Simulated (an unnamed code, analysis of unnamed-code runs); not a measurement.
**C_i (4-fold void) (−1) in a 60-atom cell of MgB2C2 (Pnnm)**

One charge state (−1) of a self-interstitial in MgB2C2 (Pnnm), run in a cell of 60 host atoms with 1 C put in.

Calculated with the unnamed code; plane-wave PAW DFT, PBEsol; relaxation and single points of a defect supercell at fixed charge in a uniform background.

### Step 1. The starting structure

The cell holds 61 atoms: 12 Mg, 24 B and 25 C. Its edges and angles: a = 8.528 Å, b = 8.528 Å, c = 8.298 Å, α = 90.0°, β = 90.0°, γ = 65.6°. It derives from MgB2C2 (space group Pnnm). Nearest the centre at fractional (0.250, 0.750, 0.196): C61 at 0.00 Å, B31 at 2.07 Å, B29 at 2.07 Å, C16 at 2.07 Å, C14 at 2.07 Å, B11 at 2.38 Å, B9 at 2.38 Å, C37 at 2.51 Å. The cell carries charge −1.

Screening for the image-charge correction: ε∞ = (10.49, 6.47, 9.36), ε0 = (15.97, 10.30, 13.23), from a response run on this crystal (DFPT, PBEsol) at that run's own cell.

The cell's shortest repeat is 8.3 Å.

Spin is on, and the cell's moment is fixed at 1 μB.

### Step 2. Relaxation, PBEsol

Each atom starts 0.05 Å or so off its site in a random direction: a symmetric start keeps its symmetry, and would miss off-centre moves and Jahn–Teller distortions. Forces are taken at the zone centre alone. The cell holds 1 electron more than the neutral one, with a uniform background that keeps it neutral on the whole. The electron count is odd, so at least one spin is unpaired; this run locks the moment at 1 μB.

qm1_M1.relax_smeared/input.yaml reads:

```yaml
crystal:
  lattice:
    - [4.61713647, 7.17054466, 0.0]
    - [-4.61713647, 7.17054466, 0.0]
    - [0.0, 0.0, 8.29776874]
  atoms:
    - { symbol: Mg, position: [0.0, 0.5, 0.16666667] }
    - { symbol: Mg, position: [0.5, 0.0, 0.16666667] }
    - { symbol: Mg, position: [0.0, 0.0, 0.0] }
    - { symbol: Mg, position: [0.5, 0.5, 0.0] }
    - { symbol: B, position: [0.30686821, 0.42273103, 0.16666667] }
    - { symbol: B, position: [0.80686821, 0.92273103, 0.16666667] }
    - { symbol: B, position: [0.19313179, 0.07726897, 0.16666667] }
    - { symbol: B, position: [0.69313179, 0.57726897, 0.16666667] }
    - { symbol: B, position: [0.42273103, 0.80686821, 0.0] }
    - { symbol: B, position: [0.92273103, 0.30686821, 0.0] }
    - { symbol: B, position: [0.07726897, 0.69313179, 0.0] }
    - { symbol: B, position: [0.57726897, 0.19313179, 0.0] }
    - { symbol: C, position: [0.002565, 0.21825059, 0.16666667] }
    - { symbol: C, position: [0.502565, 0.71825059, 0.16666667] }
    - { symbol: C, position: [0.497435, 0.28174941, 0.16666667] }
    - { symbol: C, position: [0.997435, 0.78174941, 0.16666667] }
    - { symbol: C, position: [0.21825059, 0.502565, 0.0] }
    - { symbol: C, position: [0.71825059, 0.002565, 0.0] }
    - { symbol: C, position: [0.28174941, 0.997435, 0.0] }
    - { symbol: C, position: [0.78174941, 0.497435, 0.0] }
    - { symbol: Mg, position: [0.0, 0.5, 0.5] }
    - { symbol: Mg, position: [0.5, 0.0, 0.5] }
    - { symbol: Mg, position: [0.0, 0.0, 0.33333333] }
    - { symbol: Mg, position: [0.5, 0.5, 0.33333333] }
    - { symbol: B, position: [0.30686821, 0.42273103, 0.5] }
    - { symbol: B, position: [0.80686821, 0.92273103, 0.5] }
    - { symbol: B, position: [0.19313179, 0.07726897, 0.5] }
    - { symbol: B, position: [0.69313179, 0.57726897, 0.5] }
    - { symbol: B, position: [0.42273103, 0.80686821, 0.33333333] }
    - { symbol: B, position: [0.92273103, 0.30686821, 0.33333333] }
    - { symbol: B, position: [0.07726897, 0.69313179, 0.33333333] }
    - { symbol: B, position: [0.57726897, 0.19313179, 0.33333333] }
    - { symbol: C, position: [0.002565, 0.21825059, 0.5] }
    - { symbol: C, position: [0.502565, 0.71825059, 0.5] }
    - { symbol: C, position: [0.497435, 0.28174941, 0.5] }
    - { symbol: C, position: [0.997435, 0.78174941, 0.5] }
    - { symbol: C, position: [0.21825059, 0.502565, 0.33333333] }
    - { symbol: C, position: [0.71825059, 0.002565, 0.33333333] }
    - { symbol: C, position: [0.28174941, 0.997435, 0.33333333] }
    - { symbol: C, position: [0.78174941, 0.497435, 0.33333333] }
    - { symbol: Mg, position: [0.0, 0.5, 0.83333333] }
    - { symbol: Mg, position: [0.5, 0.0, 0.83333333] }
    - { symbol: Mg, position: [0.0, 0.0, 0.66666667] }
    - { symbol: Mg, position: [0.5, 0.5, 0.66666667] }
    - { symbol: B, position: [0.30686821, 0.42273103, 0.83333333] }
    - { symbol: B, position: [0.80686821, 0.92273103, 0.83333333] }
    - { symbol: B, position: [0.19313179, 0.07726897, 0.83333333] }
    - { symbol: B, position: [0.69313179, 0.57726897, 0.83333333] }
    - { symbol: B, position: [0.42273103, 0.80686821, 0.66666667] }
    - { symbol: B, position: [0.92273103, 0.30686821, 0.66666667] }
    - { symbol: B, position: [0.07726897, 0.69313179, 0.66666667] }
    - { symbol: B, position: [0.57726897, 0.19313179, 0.66666667] }
    - { symbol: C, position: [0.002565, 0.21825059, 0.83333333] }
    - { symbol: C, position: [0.502565, 0.71825059, 0.83333333] }
    - { symbol: C, position: [0.497435, 0.28174941, 0.83333333] }
    - { symbol: C, position: [0.997435, 0.78174941, 0.83333333] }
    - { symbol: C, position: [0.21825059, 0.502565, 0.66666667] }
    - { symbol: C, position: [0.71825059, 0.002565, 0.66666667] }
    - { symbol: C, position: [0.28174941, 0.997435, 0.66666667] }
    - { symbol: C, position: [0.78174941, 0.497435, 0.66666667] }
    - { symbol: C, position: [0.25, 0.75, 0.196341] }
  host:
    repeats: [1, 1, 3]
    atoms:
      - { symbol: Mg, position: [0.0, 0.5, 0.5] }
      - { symbol: Mg, position: [0.5, 0.0, 0.5] }
      # ... 18 more atoms of the perfect host
total_charge: -1
basis:
  ecutwfc: 420
  xc_grid: 2
hamiltonian:
  xc: pbesol
  pseudopotentials: { kind: paw, paw: { folder: soft_1 }, xc_functional: pbe }
kpoints:
  mp_grid: { grid: [1, 1, 1] }
magnetization:
  spin_polarized: true
  initial_magnetization: 1
  spin_locking: { lock_magnetization: hard }
scf:
  occupations: { method: fermi_dirac, width: 0.01 }
  max_iter: 100
output:
  forces: true
  charged_corrections:
    epsilon: [10.49, 6.47, 9.36]
    static_epsilon: [15.97, 10.3, 13.23]
    defect_position: [0.25, 0.75, 0.196341]
relax:
  f_tol: 0.01
  max_steps: 80
  random_displacement: { amplitude: 0.05, seed: 1050 }
checkpoint:
  write: "../qm1_M1.relax_smeared.run"
  compress: false
  write_wavefunctions: true
  write_every: 100000
```

Launch:

```
> dft run input.yaml --threads 4 --pin off --max-ram 7536MiB --backend cpu --events-out ev --progress --plain --runs-dir out
```

Numbers of over 12 decimals in the logs are rounded to 6 here.

Log:

```text
[... repeated set-up lines and file paths are left out, and long positions are rounded to six places ...]
Engine: dft, aarch64-unknown-linux-gnu
Pseudopotentials: kind: paw
Pseudopotential: Mg, paw, valence charge 10, recommended cutoff 420 eV (normal), soft_1/Mg.paw
Pseudopotential: B, paw, valence charge 3, recommended cutoff 420 eV (normal), soft_1/B.paw
Pseudopotential: C, paw, valence charge 4, recommended cutoff 420 eV (normal), soft_1/C.paw
Functional definition: PBEsol
  exchange = pbesol_x
  correlation = pbesol_c
Crystal: 61 atoms, lattice volume = 549.435 Å³
Basis set: ecut = 420 eV, 10723 PW (Γ), exchange–correlation on 120×120×120 points (8 copies of the dense FFT grid, shifted against one another)
Bands: 208, of which v1, the nominal top of the filled ones, is band 147 counted from 1 (146 counted from 0)
Symmetry: 1 space group operations
k-points: 1
Non-local potential: Mg, projectors of the file, l = 0: 3, l = 1: 2, l = 2: 1
Non-local potential: B, projectors of the file, l = 0: 2, l = 1: 2, l = 2: 1
Non-local potential: C, projectors of the file, l = 0: 2, l = 1: 2, l = 2: 1
PAW form: soft (Blöchl's): semilocal exchange-correlation on the pseudo side does not see the compensation charge
PAW frozen core: Mg, regenerated for the run's functional, and the local potential with it (the file was generated under x = pbe(κ = 0.804, μ = 0.219515), c = pbe(β = 0.066725))
PAW frozen core: B, regenerated for the run's functional, and the local potential with it (the file was generated under x = pbe(κ = 0.804, μ = 0.219515), c = pbe(β = 0.066725))
PAW frozen core: C, regenerated for the run's functional, and the local potential with it (the file was generated under x = pbe(κ = 0.804, μ = 0.219515), c = pbe(β = 0.066725))
PAW one-centre angular grid: Mg, 110 points (default); XC on 64 Gauss nodes
PAW one-centre angular grid: B, 110 points (default); XC on 64 Gauss nodes
PAW one-centre angular grid: C, 110 points (default); XC on 64 Gauss nodes
Initial density: superposition of atomic densities (chi_scale 0.1, normalization cell, long waves kept (reshape's long-wave potential 0.10 eV rms))
Starting moments: Σ|m| = 1 μB on 61 of 61 sites
Initial wavefunctions: pseudopotential atomic-orbital guess
Functional: x = pbesol(κ = 0.804, μ = 0.123457), c = pbesol(β = 0.046)
SCF iter   1: F=—  HF=-32795.073100 eV  |F-HF|=—  |Δ(HF+E_count)|=         —  Δρ=5.45e-2 (↑5.33e-2 ↓5.45e-2)  dr2=8.68e1  dr2_m=2.32e-2  M=1.000 μB ∫|m|=1.003 μB  β_m=0.30  ethr=3.10e-3  ⟨swp⟩=7.0  Hψ=1928  notcnv=0  defer=4
preconditioner: auto → Resta (q_TF=auto, 2.457 Å⁻¹)  ε∞=3.9  [insulator: Δε(μ)=0.265 eV  Ē_g=12.992 eV  σ=0.010 eV  W_gap=1.00  n_scr=148 (ndim 8)  ℏωp=22.2 eV  f_vac=0.000  D(μ)=0.00/eV (n_scr^D=0)  ε∞_Penn≈3.9]
spin=Collinear: Resta preconditioning applied to the charge; magnetization (m = ρ↑ − ρ↓) channel mixes plain (no charge-response kernel on spin).
SCF iter   2: F=—  HF=-32778.743040 eV  |F-HF|=—  |Δ(HF+E_count)|=    1.63e1  Δρ=3.55e-2 (↑3.55e-2 ↓3.49e-2)  dr2=3.19e1  dr2_m=1.84e-1  M=1.000 μB ∫|m|=1.024 μB  β_m=0.49  ethr=3.10e-3  ⟨swp⟩=2.5  Hψ=673  notcnv=0  defer=112
SCF iter   3: F=—  HF=-32770.272717 eV  |F-HF|=—  |Δ(HF+E_count)|=    8.47e0  Δρ=2.05e-2 (↑2.05e-2 ↓1.48e-2)  dr2=1.52e1  dr2_m=1.18e-1  M=1.000 μB ∫|m|=1.056 μB  β_m=0.45  ethr=3.10e-3  ⟨swp⟩=3.0  Hψ=697  notcnv=0  defer=110
SCF iter   4: F=—  HF=-32767.962816 eV  |F-HF|=—  |Δ(HF+E_count)|=    2.31e0  Δρ=6.59e-3 (↑6.59e-3 ↓5.40e-3)  dr2=8.13e-1  dr2_m=2.18e-2  M=1.000 μB ∫|m|=1.119 μB  β_m=0.56  ethr=3.10e-3  ⟨swp⟩=3.0  Hψ=717  notcnv=0  defer=110
SCF iter   5: F=—  HF=-32767.792739 eV  |F-HF|=—  |Δ(HF+E_count)|=   1.70e-1  Δρ=1.97e-3 (↑1.97e-3 ↓1.48e-3)  dr2=7.21e-2  dr2_m=4.07e-3  M=1.000 μB ∫|m|=1.159 μB  β_m=0.77  ethr=2.78e-4  ⟨swp⟩=3.0  Hψ=578  notcnv=0  defer=110
SCF iter   6: F=—  HF=-32767.796345 eV  |F-HF|=—  |Δ(HF+E_count)|=   3.61e-3  Δρ=5.96e-4 (↑5.96e-4 ↓4.74e-4)  dr2=9.49e-3  dr2_m=3.42e-4  M=1.000 μB ∫|m|=1.191 μB  β_m=0.77  ethr=2.46e-5  ⟨swp⟩=3.0  Hψ=477  notcnv=0  defer=110
SCF iter   7: F=—  HF=-32767.796605 eV  |F-HF|=—  |Δ(HF+E_count)|=   2.60e-4  Δρ=1.70e-4 (↑1.68e-4 ↓1.70e-4)  dr2=5.90e-4  dr2_m=2.02e-5  M=1.000 μB ∫|m|=1.202 μB  β_m=0.84  ethr=3.24e-6  ⟨swp⟩=2.5  Hψ=455  notcnv=0  defer=110
SCF iter   8: F=—  HF=-32767.796991 eV  |F-HF|=—  |Δ(HF+E_count)|=   3.85e-4  Δρ=6.84e-5 (↑6.84e-5 ↓6.11e-5)  dr2=1.15e-4  dr2_m=2.71e-6  M=1.000 μB ∫|m|=1.206 μB  β_m=0.88  ethr=2.01e-7  ⟨swp⟩=2.0  Hψ=591  notcnv=0  defer=110
SCF iter   9: F=—  HF=-32767.797006 eV  |F-HF|=—  |Δ(HF+E_count)|=   1.57e-5  Δρ=2.15e-5 (↑2.15e-5 ↓1.82e-5)  dr2=1.17e-5  dr2_m=3.35e-7  M=1.000 μB ∫|m|=1.207 μB  β_m=0.86  ethr=3.91e-8  ⟨swp⟩=2.0  Hψ=503  notcnv=0  defer=110
SCF iter  10: F=—  HF=-32767.797006 eV  |F-HF|=—  |Δ(HF+E_count)|=   1.67e-8  Δρ=7.25e-6 (↑7.25e-6 ↓6.03e-6)  dr2=1.40e-6  dr2_m=4.66e-8  M=1.000 μB ∫|m|=1.208 μB  β_m=0.82  ethr=8.53e-10  ⟨swp⟩=4.0  Hψ=1078  notcnv=0
SCF iter  11: F=-32767.797006 eV  HF=-32767.797006 eV  |F-HF|=1.57e-8  |Δ(HF+E_count)|=   1.72e-8  Δρ=2.32e-6 (↑2.32e-6 ↓2.25e-6)  dr2=8.84e-8  dr2_m=9.97e-9  M=1.000 μB ∫|m|=1.208 μB  ethr=4.79e-10  ⟨swp⟩=3.0  Hψ=866  notcnv=0
SCF 1 converged in 11 iterations: F = -32767.797006 eV  dr2 = 8.84e-8
  greatest PAW one-centre occupation: 1.000 electrons in one spin orbital (limit 2), on the Mg atom at site 21 (counted from 0), in its partial waves of l = 0
relax step   1: F+E_penalty+E_count = -32767.79700642 eV  Δ(F+E_penalty+E_count) = +0.000e0 eV  max|allowed force component| = 3.211e0 eV/Å  Δτ_max = 0.0000 Å  (11 SCF iters, dr2 threshold 2.50e-6 eV, accepted)
[... the SCF cycles and remarks between the steps are left out from here to the last step ...]
relax step   2: F+E_penalty+E_count = -32769.76101655 eV  Δ(F+E_penalty+E_count) = -1.964e0 eV  max|allowed force component| = 1.481e0 eV/Å  Δτ_max = 0.1573 Å  (6 SCF iters, dr2 threshold 1.00e-4 eV, accepted)
relax step   3: F+E_penalty+E_count = -32770.38439742 eV  Δ(F+E_penalty+E_count) = -6.234e-1 eV  max|allowed force component| = 1.307e0 eV/Å  Δτ_max = 0.2000 Å  (7 SCF iters, dr2 threshold 1.00e-4 eV, accepted)
relax step   4: F+E_penalty+E_count = -32770.78535389 eV  Δ(F+E_penalty+E_count) = -4.010e-1 eV  max|allowed force component| = 1.967e0 eV/Å  Δτ_max = 0.1999 Å  (7 SCF iters, dr2 threshold 1.00e-4 eV, accepted)
relax step   5: F+E_penalty+E_count = -32771.23249439 eV  Δ(F+E_penalty+E_count) = -4.471e-1 eV  max|allowed force component| = 1.836e0 eV/Å  Δτ_max = 0.1948 Å  (6 SCF iters, dr2 threshold 1.00e-4 eV, accepted)
[...]
relax step  10: F+E_penalty+E_count = -32772.14657065 eV  Δ(F+E_penalty+E_count) = -2.542e-2 eV  max|allowed force component| = 7.200e-2 eV/Å  Δτ_max = 0.0158 Å  (8 SCF iters, accepted)
relax step  11: F+E_penalty+E_count = -32772.12543241 eV  Δ(F+E_penalty+E_count) = +2.114e-2 eV  max|allowed force component| = 2.683e-1 eV/Å  Δτ_max = 0.1000 Å  (8 SCF iters, dr2 threshold 3.25e-7 eV, rejected (line search))
relax step  12: F+E_penalty+E_count = -32772.14721389 eV  Δ(F+E_penalty+E_count) = -6.432e-4 eV  max|allowed force component| = 1.104e-1 eV/Å  Δτ_max = 0.0273 Å  (8 SCF iters, accepted)
relax step  13: F+E_penalty+E_count = -32772.15273144 eV  Δ(F+E_penalty+E_count) = -5.518e-3 eV  max|allowed force component| = 1.099e-2 eV/Å  Δτ_max = 0.0123 Å  (6 SCF iters, dr2 threshold 7.64e-7 eV, accepted)
relax step  14: F+E_penalty+E_count = -32772.15258209 eV  Δ(F+E_penalty+E_count) = +1.493e-4 eV  max|allowed force component| = 4.970e-2 eV/Å  Δτ_max = 0.0066 Å  (6 SCF iters, rejected (line search))
relax step  15: F+E_penalty+E_count = -32772.15273150 eV  Δ(F+E_penalty+E_count) = -6.531e-8 eV  max|allowed force component| = 1.101e-2 eV/Å  Δτ_max = 0.0000 Å  (6 SCF iters, accepted)
relax step  16: F+E_penalty+E_count = -32772.15258286 eV  Δ(F+E_penalty+E_count) = +1.486e-4 eV  max|allowed force component| = 4.964e-2 eV/Å  Δτ_max = 0.0066 Å  (6 SCF iters, rejected (line search))
SCF iter   1: F=—  HF=-32772.152644 eV  |F-HF|=—  |Δ(HF+E_count)|=         —  Δρ=9.19e-5 (↑8.15e-5 ↓9.19e-5)  dr2=1.59e-4  dr2_m=1.41e-6  M=1.000 μB ∫|m|=1.131 μB  β_m=0.30  ethr=5.19e-7  ⟨swp⟩=4.0  Hψ=896  notcnv=0  defer=106
SCF iter   2: F=—  HF=-32772.152623 eV  |F-HF|=—  |Δ(HF+E_count)|=   2.08e-5  Δρ=6.05e-5 (↑5.51e-5 ↓6.05e-5)  dr2=5.76e-5  dr2_m=6.26e-7  M=1.000 μB ∫|m|=1.131 μB  β_m=0.53  ethr=5.43e-8  ⟨swp⟩=2.0  Hψ=483  notcnv=0  defer=106
SCF iter   3: F=—  HF=-32772.152807 eV  |F-HF|=—  |Δ(HF+E_count)|=   1.83e-4  Δρ=1.35e-5 (↑1.30e-5 ↓1.35e-5)  dr2=2.22e-6  dr2_m=3.84e-8  M=1.000 μB ∫|m|=1.131 μB  β_m=0.63  ethr=1.96e-8  ⟨swp⟩=2.0  Hψ=513  notcnv=0  defer=106
iter 4 did not close the SCF: its close was put off for a magnetic moment that had not settled (scf_convergence_deferred on its scf_iter line)
SCF iter   4: F=-32772.152806 eV  HF=-32772.152806 eV  |F-HF|=1.20e-8  |Δ(HF+E_count)|=   2.19e-7  Δρ=2.17e-6 (↑2.14e-6 ↓2.17e-6)  dr2=7.54e-8  dr2_m=2.09e-9  M=1.000 μB ∫|m|=1.131 μB  β_m=0.73  ethr=3.41e-11  ⟨swp⟩=3.0  Hψ=1529  notcnv=0
SCF iter   5: F=-32772.152806 eV  HF=-32772.152806 eV  |F-HF|=5.87e-9  |Δ(HF+E_count)|=   8.52e-9  Δρ=8.54e-7 (↑5.99e-7 ↓8.54e-7)  dr2=1.23e-8  dr2_m=2.64e-10  M=1.000 μB ∫|m|=1.131 μB  ethr=2.57e-11  ⟨swp⟩=2.0  Hψ=1202  notcnv=0
SCF 17 converged in 5 iterations: F = -32772.152806 eV  dr2 = 1.23e-8
relax step  17: F+E_penalty+E_count = -32772.15280640 eV  Δ(F+E_penalty+E_count) = -7.490e-5 eV  max|allowed force component| = 3.944e-3 eV/Å  Δτ_max = 0.0017 Å  (5 SCF iters, accepted)
NSCF: frozen V_eff on 1 k-points
the band table was solved once a step of the walk had ended and its energy, with any forces and stress, was formed, with the checks that follow a solve (1812 applications of the Hamiltonian). They found nothing against the state; [...]
SCF converged after 5 iterations
Magnetization: 1.0000 μB (147.0000 up, 146.0000 down)
Absolute magnetization: 1.1300 μB (∫|ρ↑−ρ↓|, with the PAW one-centre terms)
Spin contamination: 0.0027 ħ² per cell (⟨S²⟩ above its minimum at these occupations)
Per-site moments (μB) at R_I (Å): [(0.00719958, 0.864852), (0.000649276, 0.930607), (0.00597526, 0.882791), [... 58 left out ...]
Free energy (F): -32772.152806 eV
Harris-Foulkes:  -32772.152806 eV  (|F-HF|=5.87e-9)
Internal energy: -32772.152806 eV  (E = F + TS)
E sigma→0 (E₀):  -32772.152806 eV
Fermi energy:    8.586267 (↑ 9.074893, ↓ 8.516450) eV
--- Per-component energies (eV) ---
  E_band       = -3604.768366
  E_kinetic    = 4270.497683
  E_local      = -23464.836134  (includes V_loc(G=0)·N_el)
  E_nonlocal   = 3120.729444
  E_hartree    = 8016.558079
  E_xc         = -2296.939804
  E_vxc        = -2818.860211  (∫ρ·V_xc dr)
  E_paw        = -7671.286392  (= ΣΔE_a)
  E_vpaw       = -745.413621  (= ΣTr[D̂ρ^β])
  E_aug_tail   = -0.001006  (compensation charges beyond the density's cutoff)
  E_ewald      = -14748.461599
  E_core_change = 1.586922  (= ΣΔE_core)
  E_smearing   = -0.000000  (= −TS)
  E_closure    = -0.000000  (closes the sum)
  E_deformation_potential = -16.804621  (in the stress; not in F)
  Σ components = -32772.152806   (vs F -32772.152806, Δ=0.00e0)
--- Forces (eV/Å), atoms counted from 1 ---
  atom   1  Mg     0.00022765     0.00285029    -0.00021173
  atom   2  Mg    -0.00067896     0.00078821    -0.00012641
  [... 6 atoms left out ...]
  atom   9  B      0.00076850     0.00060647    -0.00018784
  [... 1 atom left out ...]
  atom  11  B     -0.00021567     0.00067668     0.00136397
  [... 2 atoms left out ...]
  atom  14  C      0.00106553    -0.00040801    -0.00022357
  [... 1 atom left out ...]
  atom  16  C     -0.00277370     0.00035310    -0.00075052
  [... 7 atoms left out ...]
  atom  24  Mg    -0.00001683    -0.00039850     0.00111023
  [... 4 atoms left out ...]
  atom  29  B      0.00067181    -0.00042455     0.00042031
  [... 1 atom left out ...]
  atom  31  B      0.00017167     0.00130713    -0.00084493
  [... 5 atoms left out ...]
  atom  37  C      0.00135419    -0.00052922     0.00001060
  [... 1 atom left out ...]
  atom  39  C     -0.00141161    -0.00008770     0.00026868
  [... 21 atoms left out ...]
  atom  61  C      0.00239658     0.00000269     0.00008257
  max |Σ_I F_I| component: 2.51e-5 eV/Å
--- Charged-cell corrections in eV (Makov–Payne, q = -1.000 e, ε = [15.970, 10.300, 13.230]) ---
  F (periodic)     = -32772.152806  (uncorrected; the corrections below are reported, never added to it)
  E_corr1          = +0.193788  (monopole, q²α_M/2ε̄L, of the cell on which ε is isotropic)
  F Makov-Payne    = -32771.959018  (F + E_corr1; no measured alignment; for a localised charge, not one spread in a band: unchecked)
  no potential alignment in this run, which stands beside a crystal: run the host's input off dft write-host-input, and read the two finished runs by dft place-levels (neither reads a slab, a wire or a sheet, whose cell leaves a vacuum)
--- Band table (eV) ---
  k-point 0 ↑: bands = ["-66.7287", "-66.7257", "-66.6985", "-66.6778", [... 200 left out ...] "17.0826", "17.1396", "17.1824", "17.4407"]
  k-point 0 ↓: bands = ["-66.7279", "-66.7249", "-66.6977", "-66.6777", [... 200 left out ...] "17.1027", "17.1582", "17.1979", "17.4510"]
--- Relaxed structure (17 steps of the walk, 13 accepted, 0 SCFs on fresh bases) ---
  F+E_penalty+E_count = -32772.15280640 eV   max|allowed force component| = 3.944e-3 eV/Å
  atoms:
    - { symbol: Mg, position: [0.013375, 0.472109, 0.167795] }
    - { symbol: Mg, position: [0.494513, 0.014463, 0.167789] }
    [... 6 atoms left out ...]
    - { symbol: B, position: [0.428267, 0.812173, 0.001226] }
    [... 1 atom left out ...]
    - { symbol: B, position: [0.081426, 0.689370, 0.008706] }
    [... 2 atoms left out ...]
    - { symbol: C, position: [0.506284, 0.723836, 0.167790] }
    [... 1 atom left out ...]
    - { symbol: C, position: [0.953491, 0.736607, 0.167796] }
    [... 7 atoms left out ...]
    - { symbol: Mg, position: [0.493969, 0.506716, 0.334852] }
    [... 4 atoms left out ...]
    - { symbol: B, position: [0.428276, 0.812182, 0.334352] }
    [... 1 atom left out ...]
    - { symbol: B, position: [0.081410, 0.689363, 0.326866] }
    [... 5 atoms left out ...]
    - { symbol: C, position: [0.224024, 0.489742, 0.334737] }
    [... 1 atom left out ...]
    - { symbol: C, position: [0.288963, 1.007668, 0.335174] }
    [... 21 atoms left out ...]
    - { symbol: C, position: [0.102137, 0.790826, 0.167789] }
```

Elapsed: 88 s, on 4 threads of Arm Neoverse V1, shared host; peak memory 0.98 GiB.

[end of part 1 of 2]

[Logs are printed without paths, hosts, clocks, repeated set-up lines and the standing remarks that a program may print on its own settings, such as how far it seeks lower states.]

[Hosts, paths, dates, database ids (printed as entryN), source tags and the programs' standing remarks are cut or masked in the printed files.]

[A defect's name tells the site on which it was built; relaxed atoms can leave that site.]

[For some hosts the program warned that the k-mesh of the response run may be too coarse for force constants and the static dielectric constant; such warnings are not shown here.]
